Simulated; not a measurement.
Rows from a G0W0 calculation on CsSn2Br5 (I4/mcm) (G0W0 on LDA, plane waves, PAW; 2×2×2 mesh, 1065 empty bands, screening to 90 eV), in eV. Spin-orbit coupling is left out.

| row | k | band | start | Σx | Σc at the solution | Vxc |
| --- | --- | --- | --- | --- | --- | --- |
| A | (-0.500, -0.500, -0.500) | v1 | 3.050 | -17.937 | 1.557 | -15.837 |
| B | (0.000, 0.000, -0.500) | c1 | 5.861 | -8.755 | -3.430 | -12.938 |
| C | (-0.500, -0.500, -0.500) | c1 | 5.521 | -7.425 | -3.578 | -11.742 |
| D | (0.000, 0.000, -0.500) | v2 | 3.060 | -17.981 | 1.561 | -15.894 |
| E | (-0.500, -0.500, -0.500) | c2 | 5.957 | -8.625 | -3.459 | -12.844 |
| F | (0.000, 0.000, -0.500) | v1 | 3.207 | -18.314 | 1.565 | -16.233 |

**Question.** Work out each quasiparticle level and how far it moved.

The quasiparticle equation reads E = start + Σx + Σc(E) − Vxc.

| row | E (eV) | shift (eV) |
| --- | --- | --- |
| A | 2.506 | −0.543 |
| B | 6.614 | +0.753 |
| C | 6.260 | +0.739 |
| D | 2.534 | −0.525 |
| E | 6.717 | +0.760 |
| F | 2.691 | −0.516 |

The gap over the computed points goes from 2.29 eV to 3.57 eV.

Limits: not at the basis limit; no spin-orbit coupling.

The run (G0W0, LDA, CsSn2Br5, 16 atoms, k-mesh 2×2×2, cutoff 420 eV, 1065 empty bands, screening cutoff 90 eV, contour deformation) took 31 s on 1 × NVIDIA H100 80GB HBM3 (shared by up to 6 runs) with 3 threads of AMD EPYC 7R13 (Zen 3), shared host.

[Runs of the session that timed out or met a known fault of the program may be left out.]

[Cells called generated may have been cut or substituted from an entry of the Crystallography Open Database or the Materials Project.]

[Hosts, paths, dates, database ids (printed as entryN), source tags and the programs' standing remarks are cut or masked in the printed files.]
